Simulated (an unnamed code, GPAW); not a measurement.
# Polarisability and absorbance of two-dimensional Te2Mo (model structure), part 2 of 2

Wanted: the polarisability per area and the absorbance of a Te2Mo (model structure) sheet. The cell was made here by substitution or stacking, whether or not such a phase is known. The cell is first relaxed with the unnamed code.

GPAW 26.7.0; DFT, revPBE, plane-wave PAW (GPAW data sets), scalar-relativistic, RPA, optical limit.

So far: The structure; Relaxation.

## 3. Ground state

First the ground state: is it a metal or has it a gap?

This step: DFT, revPBE, plane-wave PAW (GPAW data sets), scalar-relativistic, ground state (GPAW 26.7.0).

The cell differs from the one that the last finished run ended in (c 30.855 → 19.587 Å).

The input, gs.py:

```python
from ase import Atoms
from ase.dft.bandgap import bandgap
from gpaw import GPAW, PW, FermiDirac

atoms = Atoms(['Te', 'Te', 'Mo'],
              cell=[[3.581084940883, -0.000000002972, 0.000000000000],
                    [-1.790542467868, 3.101310533401, 0.000000000000],
                    [0.000000000000, 0.000000000000, 19.586573580000]],
              scaled_positions=[[1.000000000000, 1.000000000000, 0.592300438900],
                                [1.000000000000, 1.000000000000, 0.407699561100],
                                [0.666666666667, 0.333333333333, 0.500000000000]],
              pbc=[True, True, False])
atoms.calc = GPAW(mode=PW(500), xc='revPBE', kpts={'size': (7, 7, 1), 'gamma': True},
                  occupations=FermiDirac(0.05), maxiter=150, txt='gs.txt')
print('energy (eV)', atoms.get_potential_energy())
print('Fermi level (eV)', atoms.calc.get_fermi_level())
print('valence electrons', atoms.calc.get_number_of_electrons())
print('gap (eV)', bandgap(atoms.calc, output=None)[0])
print('direct gap (eV)', bandgap(atoms.calc, direct=True, output=None)[0])
atoms.calc.write('gs.gpw')
```

On the command line:

```bash
$ OMP_NUM_THREADS=1 python gs.py
```

Numbers of over 12 decimals in the logs are rounded to 6 here.

The program printed:

```text
__  _  _
 | _ |_)|_||  |
 |__||  | ||/\| - 26.7.0

Versions:
  Python: 3.12.14
  ASE:    3.29.0
  Numpy:  2.5.5
  Scipy:  1.18.1
  Libxc:  7.0.0

Input parameters:
  mode=PW(ecut=500.0),
  kpts=MonkhorstPack(size=(7, 7, 1), gamma=True),
  maxiter=150,
  occupations=Occupations(name='fermi-dirac', width=0.05, fixmagmom=False),
  xc=XC(name='revPBE')

Diagonalizing LCAO Hamiltonian
Converting LCAO to pw mode

         Te

       Mo
         Te

Atoms  # Å, Bohr magnetons
|   | symbol |        x |        y |         z |    initial magnetic moments |
| 0 |     Te | 1.790542 | 3.101311 | 11.601136 | ( 0.0000,  0.0000,  0.0000) |
| 1 |     Te | 1.790542 | 3.101311 |  7.985437 | ( 0.0000,  0.0000,  0.0000) |
| 2 |     Mo | 1.790542 | 1.033770 |  9.793287 | ( 0.0000,  0.0000,  0.0000) |

Unit cell  # Å
| periodic |         x |         y |         z |   lengths |     angles |
|      yes |  3.581085 | -0.000000 |  0.000000 |  3.581085 |  90.000000 |
|      yes | -1.790542 |  3.101311 |  0.000000 |  3.581085 |  90.000000 |
|       no |  0.000000 |  0.000000 | 19.586574 | 19.586574 | 120.000000 |

Number of symmetries: 12
Symmetry operations  # r_c * U_cc + t_c -> r_c
|    | kind |            matrix            |
|  0 |  σ   |  1, 1, 0,  0,-1, 0,  0, 0, 1 |
|  1 |  C2  |  1, 1, 0,  0,-1, 0,  0, 0,-1 |
|  2 |  E   |  1, 0, 0,  0, 1, 0,  0, 0, 1 |
|  3 |  σ   |  1, 0, 0,  0, 1, 0,  0, 0,-1 |
|  4 |  C3  |  0, 1, 0, -1,-1, 0,  0, 0, 1 |
|  5 |  S3  |  0, 1, 0, -1,-1, 0,  0, 0,-1 |
|  6 |  σ   |  0,-1, 0, -1, 0, 0,  0, 0, 1 |
|  7 |  C2  |  0,-1, 0, -1, 0, 0,  0, 0,-1 |
|  8 |  σ   | -1, 0, 0,  1, 1, 0,  0, 0, 1 |
|  9 |  C2  | -1, 0, 0,  1, 1, 0,  0, 0,-1 |
| 10 |  C3  | -1,-1, 0,  1, 0, 0,  0, 0, 1 |
| 11 |  S3  | -1,-1, 0,  1, 0, 0,  0, 0,-1 |

BZ-sampling:
  Number of BZ points: 49
  Number of IBZ points: 8

  Monkhorst-Pack size: [7, 7, 1]
  Monkhorst-Pack shift: [0, 0, 0]

K-points  # in reciprocal-cell coordinates
|   |                                coordinates |     weight |
| 0 | (  0.00000000,   0.00000000,   0.00000000) | 0.02040816 |
| 1 | (  0.14285714,   0.00000000,   0.00000000) | 0.12244898 |
| 2 | (  0.28571429,  -0.14285714,   0.00000000) | 0.12244898 |
| 3 | (  0.28571429,   0.00000000,   0.00000000) | 0.12244898 |
| 4 | (  0.42857143,  -0.14285714,   0.00000000) | 0.24489796 |
| 5 | (  0.42857143,   0.00000000,   0.00000000) | 0.12244898 |
| 6 | (  0.42857143,   0.28571429,   0.00000000) | 0.12244898 |
| 7 | (  0.42857143,   0.42857143,   0.00000000) | 0.12244898 |

Plane wave coefficients: 5591
Cutoff: 500.0 eV

Spin-components: 1 (collinear spins)
Bands:           20
Projectors:      16
Spin-degeneracy: 2
Datatype:        complex128

Parallelization:
  kpt:    1
  domain: 1
  band:   1

Density:
  Valence electrons: 26.0
  Components: 1
  Grid points: [ 20  20 105]
  Charge: 0.0  # |e|

Potential:
  Grid points: [ 20  20 105]

species:
  Te:
    name:    Tellurium
    id:
    Z:       52.0
    valence: 6
    core:    46
    charge:  0.0  # [|e|]
    compensation charges:
      type: gauss
      rc: 0.36  # [Å]
      lmax: 2
    cutoffs:
      filter: 2.09  # [Å]
      core: 3.17  # [Å]
    projectors
    | kind |    occ | energy [eV] | rcut [Å] |
    |   5s |  2.000 |     -15.027 |    1.180 |
    |   5p |  4.000 |      -5.913 |    1.196 |
    |    s |        |      12.185 |    1.180 |
    |    p |        |      21.299 |    1.196 |
    |    d |        |       0.000 |    1.238 |

    Using partial waves for Te as LCAO basis

  Mo:
    name:    Molybdenum
    id:
    Z:       42.0
    valence: 14
    core:    28
    charge:  0.0  # [|e|]
    compensation charges:
      type: gauss
      rc: 0.38  # [Å]
      lmax: 2
    cutoffs:
      filter: 2.16  # [Å]
      core: 1.42  # [Å]
    projectors
    | kind |    occ | energy [eV] | rcut [Å] |
    |   4s |  2.000 |     -64.252 |    1.238 |
    |   5s |  1.000 |      -3.999 |    1.238 |
    |   4p |  6.000 |     -38.444 |    1.296 |
    |   5p |  0.000 |      -1.008 |    1.296 |
    |   4d |  5.000 |      -3.700 |    1.296 |
    |    d |        |      23.512 |    1.296 |

    Using partial waves for Mo as LCAO basis

Reference energy: -479734.111652  # eV

eigensolver:
  PPCG
  Converge bands: occupied
  niter=2

density mixing:
  MSR1-Mixer
  Pratt-step length: 0.05
  Maximum mixing coefficient: 0.75
  Old densities: 10
  SVD Regularization: 0.005
  Good broyden scale: 1.0
  Trust region scale: 1.0
  Backstep threshold: 4.0
  History deletion threshold: 6.0
  Fourier metric: weight=20.0, sigma=0.015

occupation numbers:
  Fermi-Dirac:
    width: 0.0500  # eV

poisson solver:
  ecut: 4000.0  # eV

xc functional:
  name: revPBE with 2 nearest neighbor stencil

convergence criteria:
- Maximum [total energy] change in last 3 cyles: 0.0005 eV / valence electron
- Maximum integral of absolute [dens]ity change: 0.0001 electrons / valence electron
- Maximum integral of absolute [eigenst]ate change: 4e-08 eV^2 / valence electron
maximum number of iterations: 150

SCF iterations
|iter     |      energy | eigst |  dens |
|iter:   1||  -18.257310 | +0.27 |       |
|iter:   2||  -18.032829 | -1.26 | -1.05 |
|iter:   3||  -17.564694 | -1.41 | -1.10 |
|iter:   4||  -17.505635 | -1.75 | -1.42 |
|iter:   5||  -17.505636 | -2.58 | -1.78 |
|iter:   6||  -17.501214c| -3.01 | -1.98 |
|iter:   7||  -17.501308c| -4.33 | -2.87 |
|iter:   8||  -17.501317c| -5.17 | -3.42 |
|iter:   9||  -17.501318c| -6.06 | -4.04c|
|iter:  10||  -17.501319c| -6.90 | -4.70c|
|iter:  11||  -17.501319c| -7.53c| -5.12c|

Converged in 11 steps
Energy contributions relative to reference atoms: (reference = -479734.111652)

Energy contributions:
  Kinetic:           1.746912
  Coulomb:          -6.827245
  Zero:             -0.076684
  External:          0.000000
  Xc:              -12.344301
  Entropy:          -0.000001
  Spinorbit:         0.000000
  ----------------------------
  Free energy:     -17.501319
  Extrapolated:    -17.501319

dipole moment: (48.184937, -27.819703, -0.000551)  # |e|*Ang

Fermi level: 0.149
Eigenvalues  # (at kpt = [0.000, 0.000, 0.000])
| band index |      eig [eV] | occ [0-2] |
|          0 |       -61.144 |     2.000 |
|        ... |               |           |
|          5 |       -11.869 |     2.000 |
|          6 |        -5.196 |     2.000 |
|          7 |        -2.014 |     2.000 |
|          8 |        -2.014 |     2.000 |
|          9 |        -2.007 |     2.000 |
|         10 |        -1.256 |     2.000 |
|         11 |        -1.256 |     2.000 |
|         12 |        -0.770 |     2.000 |
|         13 |         2.576 |     0.000 |
|         14 |         2.576 |     0.000 |
|         15 |         2.840 |     0.000 |
|         16 |         2.840 |     0.000 |
|         17 |         3.717 |     0.000 |
|         18 |         4.075 |     0.000 |
|         19 |         4.779 |     0.000 |

Gap: 1.331 eV
Transition (v -> c):
  (s=0, k=6, n=12, [0.43, 0.29, 0.00]) -> (s=0, k=6, n=13, [0.43, 0.29, 0.00])
No difference between direct/indirect transitions
vacuum-level: 4.425  # V

--- standard output ---
energy (eV) -17.501319
Fermi level (eV) 0.149290
valence electrons 26.0
gap (eV) 1.331386
direct gap (eV) 1.331386
```

Read-outs, printed or worked out from the files:

| Quantity | Value |
| --- | --- |
| energy | -17.50 eV |
| Fermi energy | 0.1493 eV |
| gap on the k-mesh | 1.331 eV |
| direct gap on the mesh | 1.331 eV |
| electrons | 26 |

There is a gap, 1.33 eV on this mesh (points off the mesh can give less), so no carriers' term is needed.

## 4. Bands for the response

At the fixed density, many empty bands are solved on the mesh of the response, since the spectrum sums over them.

This step: DFT, revPBE, plane-wave PAW (GPAW data sets), scalar-relativistic, bands at fixed density (GPAW 26.7.0).

The input, nscf.py:

```python
from ase.dft.bandgap import bandgap
from gpaw import GPAW, FermiDirac

calc = GPAW('gs.gpw').fixed_density(kpts={'size': (24, 24, 1), 'gamma': True}, nbands=56, convergence={'bands': 50},
                                    occupations=FermiDirac(0.001), txt='nscf.txt')
print('gap (eV)', bandgap(calc, output=None)[0])
print('direct gap (eV)', bandgap(calc, direct=True, output=None)[0])
print('top band over the Fermi level (eV)', min(calc.get_eigenvalues(kpt=k)[49] for k in range(len(calc.get_ibz_k_points()))) - calc.get_fermi_level())
calc.write('full.gpw', mode='all')
```

On the command line:

```bash
$ OMP_NUM_THREADS=1 python nscf.py
```

The program printed:

```text
Diagonalizing LCAO Hamiltonian
Converting LCAO to pw mode
convergence criteria:
- Maximum integral of absolute [eigenst]ate change: 4e-08 eV^2 / valence electron
maximum number of iterations: 150

SCF iterations
|iter     |      energy | eigst |  dens |
|iter:   1||             | +3.52 |       |
|iter:   2||             | +2.16 |       |
|iter:   3||             | +1.26 |       |
|iter:   4||             | +0.25 |       |
|iter:   5||             | -0.62 |       |
|iter:   6||             | -1.46 |       |
|iter:   7||             | -2.19 |       |
|iter:   8||             | -2.93 |       |
|iter:   9||             | -3.58 |       |
|iter:  10||             | -4.23 |       |
|iter:  11||             | -4.85 |       |
|iter:  12||             | -5.50 |       |
|iter:  13||             | -6.10 |       |
|iter:  14||             | -6.63 |       |
|iter:  15||             | -7.12 |       |
|iter:  16||             | -7.52c|       |
SCF steps: 16
  __  _  _
 | _ |_)|_||  |
 |__||  | ||/\| - 26.7.0

Versions:
  Python: 3.12.14
  ASE:    3.29.0
  Numpy:  2.5.5
  Scipy:  1.18.1
  Libxc:  7.0.0

Input parameters:
  mode=PW(ecut=500.0),
  convergence={'bands': 50},
  gpts=array([ 20,  20, 105]),
  kpts=MonkhorstPack(size=(24, 24, 1), gamma=True),
  maxiter=150,
  nbands=56,
  occupations=Occupations(name='fermi-dirac', width=0.001, fixmagmom=False),
  parallel={},
  xc=XC(name='revPBE')

--- standard output ---
gap (eV) 1.018555
direct gap (eV) 1.018555
top band over the Fermi level (eV) 16.516873
```

This step gave:

```
gap on the k-mesh      : 1.019 eV
direct gap on the mesh : 1.019 eV
```

## 5. Dielectric function, RPA

Transitions between filled and empty bands, summed over the zone, give the optical response, so mesh, band count and broadening shape it.

The induced potential is part of this response.

This step: DFT, revPBE, plane-wave PAW (GPAW data sets), scalar-relativistic, RPA, optical limit (GPAW 26.7.0).

The input, df.py:

```python
from gpaw.response.df import DielectricFunction

df = DielectricFunction('full.gpw', frequencies={'type': 'nonlinear', 'domega0': 0.03, 'omega2': 8},
                        ecut=80,
                        eta=0.2,
                        nbands=50,
                        truncation='2D',
                        txt='df.txt')
for direction in ['x', 'z']:
    df.get_polarizability(xc='RPA', direction=direction, filename=f'df_{direction}.csv')
```

On the command line:

```bash
$ OMP_NUM_THREADS=1 python df.py
```

The program printed:

```text
Using integrator: PointIntegrator
NonLinearFrequencyDescriptor(from 0.000 to 80.325 eV, 520 points)
Nonperiodic BCs:  [False False  True]
Using integrator: PointIntegrator
NonLinearFrequencyDescriptor(from 0.000 to 80.325 eV, 520 points)
Nonperiodic BCs:  [False False  True]

Calculating chi0 body with:
    Ground state adapter containing:
    Number of spins: 1
    Number of kpoints: 576
    Number of irreducible kpoints: 61
    Number of completely occupied states: 13
    Number of partially occupied states: 13

    Linear response parametrization:
    q_c: [0.0, 0.0, 0.0]
    Number of frequency points: 520
    Planewave cutoff: 80.0
    Number of bands: 50
    Number of planewaves: 371
    Broadening (eta): 0.2

Integrating chi0 body.

Symmetries of q_c:
    Direct symmetries (Uq -> q): 12
    Indirect symmetries (TUq -> q): 12
In total 24 allowed symmetries.

61 groups of equivalent kpoints. 89.409722% reduction.

Integral kind: spectral function

Calculating chi0 optical extensions with:
    Ground state adapter containing:
    Number of spins: 1
    Number of kpoints: 576
    Number of irreducible kpoints: 61
    Number of completely occupied states: 13
    Number of partially occupied states: 13

    Linear response parametrization:
    Number of frequency points: 520
    Planewave cutoff: 80.0
    Number of bands: 50
    Number of planewaves: 371
    Broadening (eta): 0.2
Integrating chi0 head and wings.

Symmetries of q_c:
    Direct symmetries (Uq -> q): 12
    Indirect symmetries (TUq -> q): 12
In total 24 allowed symmetries.

61 groups of equivalent kpoints. 89.409722% reduction.

Integral kind: spectral function wings
```

This step gave:

| Property | Result |
| --- | --- |
| static polarisability along x | 9.162 Å |
| strongest absorbance peak | 2.964 eV |
| peak absorbance | 17.41 % |

Some rows of df_x.csv (energy; Re and Im without local fields; Re and Im with them):

```text
0.000000, 9.991572, 0.000000, 9.162260, 0.000000
0.460735, 10.436216, 0.461459, 9.539224, 0.385515
0.943989, 12.112260, 2.207986, 10.972512, 1.737711
1.451455, 11.939259, 5.966251, 11.346227, 4.838993
1.984998, 7.544846, 8.271550, 7.734096, 8.122067
2.546682, 7.446895, 9.616400, 6.997442, 9.262060
3.138794, 1.592975, 10.342798, 1.172804, 10.381720
3.763875, -0.951017, 7.827635, -1.081732, 6.894672
4.424758, -0.604731, 6.910473, -0.324004, 5.883443
5.124608, -4.008466, 4.503844, -3.438267, 4.945871
5.866977, -1.975934, 2.187725, -1.963703, 2.297930
6.655862, -0.694763, 1.768389, -0.887959, 1.762368
7.495775, 0.396464, 2.192014, 0.114731, 1.820148
8.391833, -0.691727, 3.819466, -0.420917, 3.244993
9.349861, -1.750197, 2.548076, -1.476167, 2.359672
10.376517, -1.591747, 1.457988, -1.414406, 1.330153
11.479449, -1.319320, 1.059938, -1.210143, 0.961215
12.667487, -1.320896, 0.886484, -1.092499, 0.822945
13.950874, -1.140677, 0.614721, -0.919164, 0.565179
15.341572, -1.001484, 0.357624, -0.835362, 0.563759
```

The absorbance of the free sheet, E ∥ x has structure finer than the step of the table below, so its rows give means over 0.5 eV, whole bins alone (the curve runs from 0 to 16.4 eV). Peaks (eV: height): 2.98: 17.4, 4.89: 16.9, 8.39: 14.7.

Values under the direct gap are tails of Lorentzian lines. The absorbance of the free sheet, E ∥ x by photon energy; means over each step:

```tsv
photon energy (eV)	absorbance of the free sheet, E ∥ x (%)
0.5	0.166
1.0	1.43
1.5	5.09
2.0	9.38
2.5	12.7
3.0	17.0
3.5	15.6
4.0	13.2
4.5	14.6
5.0	15.2
5.5	9.29
6.0	7.39
6.5	6.77
7.0	6.74
7.5	8.13
8.0	11.5
8.5	14.3
9.0	13.0
9.5	11.6
10.0	9.53
10.5	8.19
11.0	7.92
11.5	6.69
12.0	6.87
12.5	6.36
13.0	5.83
13.5	5.31
14.0	4.71
14.5	4.58
15.0	5.31
15.5	4.92
16.0	4.25
```

Values under the direct gap are tails of Lorentzian lines. Table of Im polarisability per area by photon energy; read off at these points:

```tsv
photon energy (eV)	E ∥ x (Å)	E ∥ z (Å)
0.00	0	0
0.50	0.433	4.9e-4
1.00	2.11	0.00103
1.50	5.29	0.00176
2.00	8.09	0.00333
2.50	8.86	0.00870
2.90	11.4	0.0116
3.00	11.1	0.0116
3.50	8.36	0.0138
4.00	5.97	0.0190
4.50	5.98	0.0203
4.84	6.65	0.0332
5.00	5.98	0.0474
5.50	2.84	0.0605
6.00	2.10	0.0678
6.50	1.76	0.0728
7.00	1.61	0.0706
7.50	1.83	0.0923
8.00	2.49	0.101
8.39	3.24	0.100
8.50	3.15	0.100
9.00	2.61	0.102
9.50	2.20	0.132
10.00	1.69	0.141
10.50	1.32	0.122
11.00	1.25	0.138
11.50	0.961	0.188
12.00	0.977	0.185
12.50	0.855	0.188
13.00	0.742	0.233
13.50	0.666	0.245
14.00	0.561	0.256
14.50	0.502	0.269
15.00	0.594	0.313
15.50	0.524	0.331
16.00	0.430	0.408
```

The Re polarisability per area by photon energy:

```tsv
photon energy (eV)	E ∥ x (Å)	E ∥ z (Å)
0.0	9.16	0.462
0.5	9.61	0.463
1.0	11.1	0.465
1.5	11.4	0.468
2.0	7.68	0.473
2.5	7.04	0.480
3.0	2.29	0.482
3.5	-0.778	0.490
4.0	-0.942	0.496
4.5	-0.415	0.512
5.0	-2.98	0.532
5.5	-2.78	0.517
6.0	-1.83	0.520
6.5	-1.01	0.517
7.0	-0.642	0.527
7.5	0.118	0.542
8.0	0.129	0.529
8.5	-0.730	0.537
9.0	-1.30	0.557
9.5	-1.59	0.570
10.0	-1.64	0.554
10.5	-1.34	0.567
11.0	-1.41	0.614
11.5	-1.20	0.624
12.0	-1.14	0.603
12.5	-1.11	0.648
13.0	-1.06	0.659
13.5	-1.03	0.658
14.0	-0.914	0.678
14.5	-0.793	0.716
15.0	-0.785	0.723
15.5	-0.841	0.782
16.0	-0.799	0.851
```

## 6. Outcome

| Item | Value |
| --- | --- |
| static polarisability along x | 9.16 Å |
| strongest absorbance peak | 2.96 eV |
| peak absorbance | 17.4 % |

What this shows: At this level (revPBE, RPA) the Te2Mo sheet has a static in-plane polarisability of 9.16 Å and absorbs 10.4 % of green light at normal incidence. In the base run the highest peak of the absorbance is 17.4 % of normally incident light, at 2.96 eV (E ∥ x, up to 16 eV). On the mesh the gap is 1.02 eV and the least direct gap 1.02 eV. Excitons and phonon-assisted transitions are missing; revPBE gaps are as a rule too small, which pulls the onset down and the polarisability up. Spin-orbit coupling is left out although heavy atoms are present. The sum runs over mesh points, so small or evenly spaced maxima can still be ripples of the mesh. The curves end at 16 eV, about where the summed bands run out. GPAW gives the polarisability directly, with the Coulomb interaction cut off across the sheet. In this version of GPAW the matrix elements of the optical limit are incomplete, which can lower ε − 1 by up to a tenth where first-row anions or d states rule, and shift it by more in d metals.

[Machine, clock and banner lines and Python warnings are left out of the logs.]

[Logs are printed without paths, hosts, clocks, repeated set-up lines and the standing remarks that a program may print on its own settings, such as how far it seeks lower states.]

[Hosts, paths, dates, database ids (printed as entryN), source tags and the programs' standing remarks are cut or masked in the printed files.]
